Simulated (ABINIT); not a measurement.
# Quasiparticle gap of CaF2 (Fluorite) in ABINIT

Wanted: ground state, empty states, screening and self-energy for CaF2 (Fluorite).

Method: PBE and many-body steps on it, plane waves, in ABINIT 10.8.3.

## 1. The starting structure

Symmetry: Fm-3m, No. 225, cubic system. Conventional cell: a = 5.462 Å, b = 5.462 Å, c = 5.462 Å, α = 90.00°, β = 90.00°, γ = 90.00°. Ca has 8 F at 2.37 Å nearest. F has 4 Ca at 2.37 Å nearest. Farther neighbours and most contacts between anions are not listed.

The cell and positions come from the Crystallography Open Database and are kept as given unless a step says otherwise.

## 2. Ground state

This step: ABINIT 10.8.3; DFT, PBE, plane waves, norm-conserving pseudopotentials.

The ground-state density comes first.

The input, run.abi:

```
acell 3*1.0 Angstrom
rprim 
  0.000000000000 2.731000000000 2.731000000000
  2.731000000000 0.000000000000 2.731000000000
  2.731000000000 2.731000000000 -0.000000000000
ntypat 2
znucl 20 9
natom 3
typat 1 2 2
xred 
  0.000000000000 0.000000000000 0.000000000000
  0.250000000000 0.250000000000 0.250000000000
  0.750000000000 0.750000000000 0.750000000000
pp_dirpath "pseudos"
pseudos "Ca.upf, F.upf"
ecut 36
ngkpt 6 6 6
nshiftk 1
shiftk 0 0 0
kptopt 1
chksymbreak 0
nband 17
occopt 1
tolvrs 1e-10
nstep 60
prtwf 0
optforces 0
optstress 0
indata_prefix "in"
outdata_prefix "out"
tmpdata_prefix "tmp"
```

Started as:

```console
$ OMP_NUM_THREADS=1 mpirun -n 4 abinit run.abi > log
```

Numbers of over 12 decimals in the logs are rounded to 6 here.

Output:

```text
.Version 10.8.3 of ABINIT. v10.8.2 released Aug 2026.

 Symmetries : space group Fm -3 m (#225); Bravais cF (face-center cubic)
================================================================================
 Values of the parameters that define the memory need of the present run
     intxc =       0    ionmov =       0      iscf =       7    lmnmax =       6
     lnmax =       6     mgfft =      40  mpssoang =       3    mqgrid =    3001
     natom =       3  nloc_mem =       1    nspden =       1   nspinor =       1
    nsppol =       1      nsym =      48    n1xccc =    2501    ntypat =       2
    occopt =       1   xclevel =       2
-    mband =          17        mffmem =           1         mkmem =           4
       mpw =        2858          nfft =       64000          nkpt =          16
================================================================================
  Rough estimation (10% accuracy) of disk space for files :
================================================================================

--------------------------------------------------------------------------------
------------- Echo of variables that govern the present computation ------------
--------------------------------------------------------------------------------
 -outvars: echo values of preprocessed input variables --------
            acell      1.8897261259E+00  1.8897261259E+00  1.8897261259E+00 Bohr

      chksymbreak           0
             ecut      3.60000000E+01 Hartree
-          fftalg         312

              ixc     -101130
              kpt      0.00000000E+00  0.00000000E+00  0.00000000E+00
                       1.66666667E-01  0.00000000E+00  0.00000000E+00
                       3.33333333E-01  0.00000000E+00  0.00000000E+00
                       5.00000000E-01  0.00000000E+00  0.00000000E+00
                       1.66666667E-01  1.66666667E-01  0.00000000E+00
                       3.33333333E-01  1.66666667E-01  0.00000000E+00
                       5.00000000E-01  1.66666667E-01  0.00000000E+00
                      -3.33333333E-01  1.66666667E-01  0.00000000E+00
                      -1.66666667E-01  1.66666667E-01  0.00000000E+00
   [... 5 further rows ...]
                      -3.33333333E-01  3.33333333E-01  1.66666667E-01
                      -3.33333333E-01  5.00000000E-01  1.66666667E-01
         kptrlatt        6    0    0      0    6    0      0    0    6
          kptrlen      4.37911969E+01
P           mkmem           4
            natom           3
            nband          17
            ngfft          40      40      40
             nkpt          16
            nstep          60
             nsym          48
           ntypat           2
              occ      2.000000  2.000000  2.000000  2.000000  2.000000  2.000000
                       2.000000  2.000000  2.000000  2.000000  2.000000  2.000000
                       0.000000  0.000000  0.000000  0.000000  0.000000
        optforces           0
        optstress           0
            prtwf           0
            rprim      0.0000000000E+00  2.7310000000E+00  2.7310000000E+00
[...]
spgroup         225

           tolvrs      1.00000000E-10

             xred      0.0000000000E+00  0.0000000000E+00  0.0000000000E+00
[...]
znucl       20.00000    9.00000

================================================================================

 chkinp: Checking input parameters for consistency.

================================================================================
== DATASET  1 ==================================================================
-   mpi_nproc: 4, omp_nthreads: 1 (-1 if OMP is not activated)

--- !DatasetInfo
iteration_state: {dtset: 1, }
dimensions: {natom: 3, nkpt: 16, mband: 17, nsppol: 1, nspinor: 1, nspden: 1, mpw: 2858, }
cutoff_energies: {ecut:  36.0, pawecutdg:  -1.0, }
electrons: {nelect:   2.40000000E+01, charge:   0.00000000E+00, occopt:   1.00000000E+00, tsmear:   1.00000000E-02, }

 Real(R)+Recip(G) space primitive vectors, cartesian coordinates (Bohr,Bohr^-1):
 R(1)=  0.0000000  5.1608420  5.1608420  G(1)= -0.0968834  0.0968834  0.0968834
 R(2)=  5.1608420  0.0000000  5.1608420  G(2)=  0.0968834 -0.0968834  0.0968834
 R(3)=  5.1608420  5.1608420  0.0000000  G(3)=  0.0968834  0.0968834 -0.0968834
 Unit cell volume ucvol=  2.7491073E+02 bohr^3
 Angles (23,13,12)=  6.00000000E+01  6.00000000E+01  6.00000000E+01 degrees

 getcut: wavevector=  0.0000  0.0000  0.0000  ngfft=  40  40  40
         ecut(hartree)=     36.000   => boxcut(ratio)=   2.02912

--- Pseudopotential description ------------------------------------------------
- Ca Generated using ONCVPSP code by D. R. Hamann
- 20.00000  10.00000  171031                  znucl, zion, pspdat
12 -101130 2 -1 1766                          pspcod,pspxc,lmax,lloc,mmax
     nproj     2     2     2
  pspatm : epsatm=   12.33471919
         --- l  ekb(1:nproj) -->
[...]
pspatm: atomic psp has been read  and splines computed

- F Generated using ONCVPSP code by D. R. Hamann
-  9.00000   7.00000  171031                  znucl, zion, pspdat
12 -101130 2 -1 832                           pspcod,pspxc,lmax,lloc,mmax
     nproj     2     2     1
  pspatm : epsatm=    4.87625608
         --- l  ekb(1:nproj) -->
[...]
2   -2.441503
 pspatm: atomic psp has been read  and splines computed

   5.30093553E+02                                ecore*ucvol(ha*bohr**3)
--------------------------------------------------------------------------------

_setup2: Arith. and geom. avg. npw (full set) are    2834.199    2834.169

================================================================================

--- !BeginCycle
iteration_state: {dtset: 1, }
solver: {iscf: 7, nstep: 60, nline: 4, wfoptalg: 0, }
tolerances: {tolvrs: 1.00E-10, }

     iter   Etot(hartree)      deltaE(h)  residm     vres2
 ETOT  1  -88.154865761031    -8.815E+01 8.809E-02 2.741E+02
 ETOT  2  -88.178871974641    -2.401E-02 5.204E-02 3.053E+02
 ETOT  3  -88.283308138808    -1.044E-01 4.889E-03 5.949E+00
 ETOT  4  -88.284721903224    -1.414E-03 2.727E-03 1.712E-01
 ETOT  5  -88.284735409524    -1.351E-05 2.334E-03 1.300E-02
 ETOT  6  -88.284736052255    -6.427E-07 5.783E-03 3.836E-04
 ETOT  7  -88.284736062088    -9.832E-09 1.897E-03 4.369E-06
 ETOT  8  -88.284736063206    -1.118E-09 3.032E-03 6.264E-08
 ETOT  9  -88.284736063219    -1.265E-11 6.302E-04 3.478E-09
 ETOT 10  -88.284736063216     3.126E-12 8.414E-04 4.482E-11

 At SCF step   10       vres2   =  4.48E-11 < tolvrs=  1.00E-10 =>converged.

--- !ResultsGS
iteration_state: {dtset: 1, }
comment   : Summary of ground state results
lattice_vectors:
- [  0.0000000,   5.1608420,   5.1608420, ]
- [  5.1608420,   0.0000000,   5.1608420, ]
- [  5.1608420,   5.1608420,  -0.0000000, ]
lattice_lengths: [   7.29853,    7.29853,    7.29853, ]
lattice_angles: [ 60.000,  60.000,  60.000, ] # degrees, (23, 13, 12)
lattice_volume:   2.7491073E+02
convergence: {deltae:  3.126E-12, res2:  4.482E-11, residm:  8.414E-04, diffor:  0.000E+00, }
etotal    :  -8.82847361E+01
entropy   :   0.00000000E+00
fermie    :   4.44485800E-02
cartesian_stress_tensor: null
pressure_GPa: null
xred      :
- [  0.0000E+00,   0.0000E+00,   0.0000E+00, Ca]
- [  2.5000E-01,   2.5000E-01,   2.5000E-01,  F]
- [  7.5000E-01,   7.5000E-01,   7.5000E-01,  F]
cartesian_forces: null
force_length_stats: {min: null, max: null, mean: null, }

 Integrated electronic density in atomic spheres:
 ------------------------------------------------
 Atom  Sphere_radius  Integrated_density
[...]
2        2.00000          7.07180361
    3        2.00000          7.07180361
================================================================================

 ----iterations are completed or convergence reached----

 Mean square residual over all n,k,spin=   73.289E-07; max=  84.140E-05
 reduced coordinates (array xred) for    3 atoms
       0.000000000000      0.000000000000      0.000000000000
       0.250000000000      0.250000000000      0.250000000000
       0.750000000000      0.750000000000      0.750000000000
 rms dE/dt=  0.0000E+00; max dE/dt=  0.0000E+00; dE/dt below (all hartree)
    1       0.000000000000      0.000000000000      0.000000000000
    2       0.000000000000      0.000000000000      0.000000000000
    3       0.000000000000      0.000000000000      0.000000000000

 cartesian coordinates (angstrom) at end:
    1      0.000000     0.000000     0.000000
    2      1.365500     1.365500     1.365500
    3      4.096500     4.096500     4.096500
 length scales=  1.889726125908  1.889726125908  1.889726125908 bohr
              =  1.000000000000  1.000000000000  1.000000000000 angstroms
 prteigrs : about to open file out_EIG
 Fermi (or HOMO) energy (hartree) =   0.04445   Average Vxc (hartree)=  -0.35627
 Eigenvalues (hartree) for nkpt=  16  k points:
 kpt#   1, nband= 17, wtk=  0.00463, kpt=  0.0000  0.0000  0.0000 (reduced coord)
  -1.27968   -0.68522   -0.65691   -0.57890   -0.57890   -0.57890   -0.03237   -0.03237
  -0.03237    0.03516    0.03516    0.03516    0.31390    0.38217    0.38217    0.45720
   0.45720
 prteigrs : prtvol=0 or 1, do not print more k-points.

--- !EnergyTerms
iteration_state     : {dtset: 1, }
comment             : Components of total free energy in Hartree
kinetic             :  4.57674087367182E+01
hartree             :  2.24567023832732E+01
xc                  : -1.85392509793916E+01
Ewald energy        : -6.00259886384456E+01
psp_core            :  1.92823882838467E+00
local_psp           : -7.79686075591101E+01
non_local_psp       : -1.90323883464445E+00
total_energy        : -8.82847360632157E+01
total_energy_eV     : -2.40235005264065E+03
band_energy         : -8.70401713979716E+00

== END DATASET(S) ==============================================================
================================================================================

 -outvars: echo values of variables after computation  --------
           etotal     -8.8284736063E+01
            nband          17
             nkpt          16
          spgroup         225
 [... the other variables as echoed above ...]

 Calculation completed.
```

Wall time 7.3 s (4 MPI ranks of Arm Neoverse V2, shared host); peak memory 0.29 GiB.

Numbers from this step:

```
total energy               : -2402.3501 eV
gap                        : 7.332 eV
k of the valence top       : 0.5, 0.5, 0
k of the conduction bottom : 0, 0, 0
least direct gap           : 7.585 eV
```

The gap is indirect, with the least direct gap 0.25 eV higher.

## 3. Bands along the symmetry lines

The cheap functional maps the bands first; the places of the edges decide which points the dearer methods must see.

The input, run.abi:

```
acell 3*1.0 Angstrom
rprim 
  0.000000000000 2.731000000000 2.731000000000
  2.731000000000 0.000000000000 2.731000000000
  2.731000000000 2.731000000000 -0.000000000000
ntypat 2
znucl 20 9
natom 3
typat 1 2 2
xred 
  0.000000000000 0.000000000000 0.000000000000
  0.250000000000 0.250000000000 0.250000000000
  0.750000000000 0.750000000000 0.750000000000
pp_dirpath "pseudos"
pseudos "Ca.upf, F.upf"
ecut 36
iscf -2
irdden 1
kptopt 0
nkpt 50
kpt 
  0.00000000 0.00000000 0.00000000
  0.06250000 0.00000000 0.06250000
  0.12500000 0.00000000 0.12500000
  0.18750000 0.00000000 0.18750000
  0.25000000 0.00000000 0.25000000
  0.31250000 0.00000000 0.31250000
  0.37500000 0.00000000 0.37500000
  0.43750000 0.00000000 0.43750000
  0.50000000 0.00000000 0.50000000
  0.51562500 0.03125000 0.51562500
  0.53125000 0.06250000 0.53125000
  0.54687500 0.09375000 0.54687500
  0.56250000 0.12500000 0.56250000
  0.57812500 0.15625000 0.57812500
  0.59375000 0.18750000 0.59375000
  0.60937500 0.21875000 0.60937500
  0.62500000 0.25000000 0.62500000
  0.37500000 0.37500000 0.75000000
  0.32812500 0.32812500 0.65625000
  0.28125000 0.28125000 0.56250000
  0.23437500 0.23437500 0.46875000
  0.18750000 0.18750000 0.37500000
  0.14062500 0.14062500 0.28125000
  0.09375000 0.09375000 0.18750000
  0.04687500 0.04687500 0.09375000
  0.00000000 0.00000000 0.00000000
  0.06250000 0.06250000 0.06250000
  0.12500000 0.12500000 0.12500000
  0.18750000 0.18750000 0.18750000
  0.25000000 0.25000000 0.25000000
  0.31250000 0.31250000 0.31250000
  0.37500000 0.37500000 0.37500000
  0.43750000 0.43750000 0.43750000
  0.50000000 0.50000000 0.50000000
  0.50000000 0.46875000 0.53125000
  0.50000000 0.43750000 0.56250000
  0.50000000 0.40625000 0.59375000
  0.50000000 0.37500000 0.62500000
  0.50000000 0.34375000 0.65625000
  0.50000000 0.31250000 0.68750000
  0.50000000 0.28125000 0.71875000
  0.50000000 0.25000000 0.75000000
  0.50000000 0.21875000 0.71875000
  0.50000000 0.18750000 0.68750000
  0.50000000 0.15625000 0.65625000
  0.50000000 0.12500000 0.62500000
  0.50000000 0.09375000 0.59375000
  0.50000000 0.06250000 0.56250000
  0.50000000 0.03125000 0.53125000
  0.50000000 0.00000000 0.50000000
istwfk *1
nband 19
nbdbuf 2
tolwfr 1e-08
nstep 40
prtwf 0
prtvol 0
indata_prefix "in"
outdata_prefix "out"
tmpdata_prefix "tmp"
```

Output:

```text
.Version 10.8.3 of ABINIT. v10.8.2 released Aug 2026.

 Symmetries : space group Fm -3 m (#225); Bravais cF (face-center cubic)
[... echo of the input left out ...]
== DATASET  1 ==================================================================
-   mpi_nproc: 4, omp_nthreads: 1 (-1 if OMP is not activated)

--- !DatasetInfo
iteration_state: {dtset: 1, }
dimensions: {natom: 3, nkpt: 50, mband: 19, nsppol: 1, nspinor: 1, nspden: 1, mpw: 2874, }
cutoff_energies: {ecut:  36.0, pawecutdg:  -1.0, }
electrons: {nelect:   2.40000000E+01, charge:   0.00000000E+00, occopt:   1.00000000E+00, tsmear:   1.00000000E-02, }

 Real(R)+Recip(G) space primitive vectors, cartesian coordinates (Bohr,Bohr^-1):
 R(1)=  0.0000000  5.1608420  5.1608420  G(1)= -0.0968834  0.0968834  0.0968834
 R(2)=  5.1608420  0.0000000  5.1608420  G(2)=  0.0968834 -0.0968834  0.0968834
 R(3)=  5.1608420  5.1608420  0.0000000  G(3)=  0.0968834  0.0968834 -0.0968834
 Unit cell volume ucvol=  2.7491073E+02 bohr^3
 Angles (23,13,12)=  6.00000000E+01  6.00000000E+01  6.00000000E+01 degrees

 getcut: wavevector=  0.0000  0.0000  0.0000  ngfft=  40  40  40
         ecut(hartree)=     36.000   => boxcut(ratio)=   2.02912

--- Pseudopotential description ------------------------------------------------
- Ca Generated using ONCVPSP code by D. R. Hamann
- 20.00000  10.00000  171031                  znucl, zion, pspdat
12 -101130 2 -1 1766                          pspcod,pspxc,lmax,lloc,mmax
     nproj     2     2     2
  pspatm : epsatm=   12.33471919
         --- l  ekb(1:nproj) -->
             0   10.063789    0.972391
             1    3.049878    0.471799
             2   -3.406671   -1.078890
 pspatm: atomic psp has been read  and splines computed

- F Generated using ONCVPSP code by D. R. Hamann
-  9.00000   7.00000  171031                  znucl, zion, pspdat
12 -101130 2 -1 832                           pspcod,pspxc,lmax,lloc,mmax
     nproj     2     2     1
  pspatm : epsatm=    4.87625608
         --- l  ekb(1:nproj) -->
[...]
2   -2.441503
 pspatm: atomic psp has been read  and splines computed

--------------------------------------------------------------------------------

================================================================================
 prteigrs : about to open file out_EIG
 Non-SCF case, kpt    1 (  0.00000  0.00000  0.00000), residuals and eigenvalues=
  1.90E-09  6.74E-09  7.42E-09  1.22E-09  2.24E-09  4.17E-09  2.64E-09  3.02E-09
  2.39E-09  3.12E-09  6.04E-09  6.53E-09  9.95E-10  5.94E-09  8.03E-09  9.79E-09
[...]
-1.2797E+00 -6.8522E-01 -6.5691E-01 -5.7890E-01 -5.7890E-01 -5.7890E-01
 -3.2367E-02 -3.2367E-02 -3.2367E-02  3.5160E-02  3.5160E-02  3.5160E-02
  3.1390E-01  3.8217E-01  3.8217E-01  4.5720E-01  4.5720E-01  4.5720E-01
  6.6866E-01
 Non-SCF case, kpt    2 (  0.06250  0.00000  0.06250), residuals and eigenvalues=
  7.73E-09  6.58E-09  4.58E-09  1.60E-09  7.62E-09  2.50E-09  1.93E-09  3.07E-09
[...]
6.6486E-01
 Non-SCF case, kpt    3 (  0.12500  0.00000  0.12500), residuals and eigenvalues=
[...]
6.5618E-01
[...]
Non-SCF case, kpt   49 (  0.50000  0.03125  0.53125), residuals and eigenvalues=
[...]
5.8984E-01
 Non-SCF case, kpt   50 (  0.50000  0.00000  0.50000), residuals and eigenvalues=
[...]
-5.4144E-02 -1.5724E-02 -1.5724E-02  3.1282E-02  3.1282E-02  4.4449E-02
  3.4376E-01  3.9508E-01  4.1553E-01  4.4421E-01  4.4421E-01  5.3467E-01
  5.9030E-01

--- !ResultsGS
iteration_state: {dtset: 1, }
comment   : Summary of ground state results
lattice_vectors:
- [  0.0000000,   5.1608420,   5.1608420, ]
- [  5.1608420,   0.0000000,   5.1608420, ]
- [  5.1608420,   5.1608420,  -0.0000000, ]
lattice_lengths: [   7.29853,    7.29853,    7.29853, ]
lattice_angles: [ 60.000,  60.000,  60.000, ] # degrees, (23, 13, 12)
lattice_volume:   2.7491073E+02
convergence: {deltae:  0.000E+00, res2:  0.000E+00, residm:  9.965E-09, diffor:  0.000E+00, }
etotal    :  -8.82847361E+01
entropy   :   0.00000000E+00
fermie    :   4.44485800E-02
cartesian_stress_tensor: null
pressure_GPa: null
xred      :
- [  0.0000E+00,   0.0000E+00,   0.0000E+00, Ca]
- [  2.5000E-01,   2.5000E-01,   2.5000E-01,  F]
- [  7.5000E-01,   7.5000E-01,   7.5000E-01,  F]
cartesian_forces: null
force_length_stats: {min: null, max: null, mean: null, }

 Integrated electronic density in atomic spheres:
 ------------------------------------------------
 Atom  Sphere_radius  Integrated_density
[...]
================================================================================

 ----iterations are completed or convergence reached----

 Mean square residual over all n,k,spin=   51.124E-10; max=  99.648E-10
 reduced coordinates (array xred) for    3 atoms
[...]
cartesian coordinates (angstrom) at end:
    1      0.000000     0.000000     0.000000
    2      1.365500     1.365500     1.365500
    3      4.096500     4.096500     4.096500
 length scales=  1.889726125908  1.889726125908  1.889726125908 bohr
              =  1.000000000000  1.000000000000  1.000000000000 angstroms
 prteigrs : about to open file out_EIG
 Eigenvalues (hartree) for nkpt=  50  k points:
 kpt#   1, nband= 19, wtk=  1.00000, kpt=  0.0000  0.0000  0.0000 (reduced coord)
[...]
kpt#   2, nband= 19, wtk=  1.00000, kpt=  0.0625  0.0000  0.0625 (reduced coord)
[...]
kpt#   3, nband= 19, wtk=  1.00000, kpt=  0.1250  0.0000  0.1250 (reduced coord)
[...]
kpt#  49, nband= 19, wtk=  1.00000, kpt=  0.5000  0.0313  0.5313 (reduced coord)
[...]
0.44424    0.53686    0.58984
 kpt#  50, nband= 19, wtk=  1.00000, kpt=  0.5000  0.0000  0.5000 (reduced coord)
  -1.27807   -0.69775   -0.66805   -0.58268   -0.58268   -0.55409   -0.05414   -0.01572
  -0.01572    0.03128    0.03128    0.04445    0.34376    0.39508    0.41553    0.44421
   0.44421    0.53467    0.59030

== END DATASET(S) ==============================================================
================================================================================

 -outvars: echo values of variables after computation  --------
            nband          19
             nkpt          50
          spgroup         225
 [... the other variables as echoed above ...]

 Calculation completed.
```

The job ended after 11 s (4 MPI ranks; peak memory 0.29 GiB; 42 s of CPU time).

This step gave:

- gap: 7.332 eV
- k of the valence top: 0.5, 0, 0.5
- k of the conduction bottom: 0, 0, 0
- least direct gap: 7.585 eV

The gap is 7.332 eV, as in the run before at this level.

The electronic bands at the labelled points (eV, zero at the top of the highest filled band):

```tsv
point	band 9	band 10	band 11	band 12	band 13	band 14	band 15	band 16
Γ	-2.09	-0.25	-0.25	-0.25	7.33	9.19	9.19	11.23
halfway	-1.60	-1.13	-0.25	-0.25	8.63	9.51	9.61	10.51
X	-1.64	-0.36	-0.36	0.00	8.14	9.54	10.10	10.88
halfway	-1.60	-0.43	-0.38	-0.02	8.22	9.59	10.02	10.67
U	-1.49	-0.64	-0.44	-0.10	8.40	9.73	9.83	10.36
jump to K	-1.49	-0.64	-0.44	-0.10	8.40	9.73	9.83	10.36
halfway	-1.33	-1.17	-0.80	-0.22	8.82	9.29	9.58	10.57
Γ	-2.09	-0.25	-0.25	-0.25	7.33	9.19	9.19	11.23
halfway	-1.67	-0.81	-0.50	-0.50	8.63	9.30	9.30	10.85
L	-1.28	-1.23	-0.83	-0.83	9.40	9.40	9.77	10.77
halfway	-1.26	-0.96	-0.49	-0.42	8.75	9.58	9.88	10.33
W	-1.03	-1.03	-0.27	-0.09	8.47	9.76	9.95	9.95
halfway	-1.47	-0.56	-0.32	-0.04	8.29	9.64	9.95	10.48
X	-1.64	-0.36	-0.36	0.00	8.14	9.54	10.10	10.88
```

[end of part 1 of 2]

[Paths, hosts, dates, memory and timing lines, banners, echoed tables and standing remarks are left out of the program output.]

[Logs are printed without paths, hosts, clocks, repeated set-up lines and the standing remarks that a program may print on its own settings, such as how far it seeks lower states.]

[Runs of the session that timed out or met a known fault of the program may be left out.]

[Hosts, paths, dates, database ids (printed as entryN), source tags and the programs' standing remarks are cut or masked in the printed files.]

[G0W0 gaps are taken among the corrected bands and points alone; a level outside them can change the order at an edge.]

[Where the unnamed code stands beside ABINIT at settings called matched, ABINIT's density can come from a denser mesh and the files from another edition; pairs whose starting gaps differed by over 0.03 eV were left out, so agreement reads better than it is.]
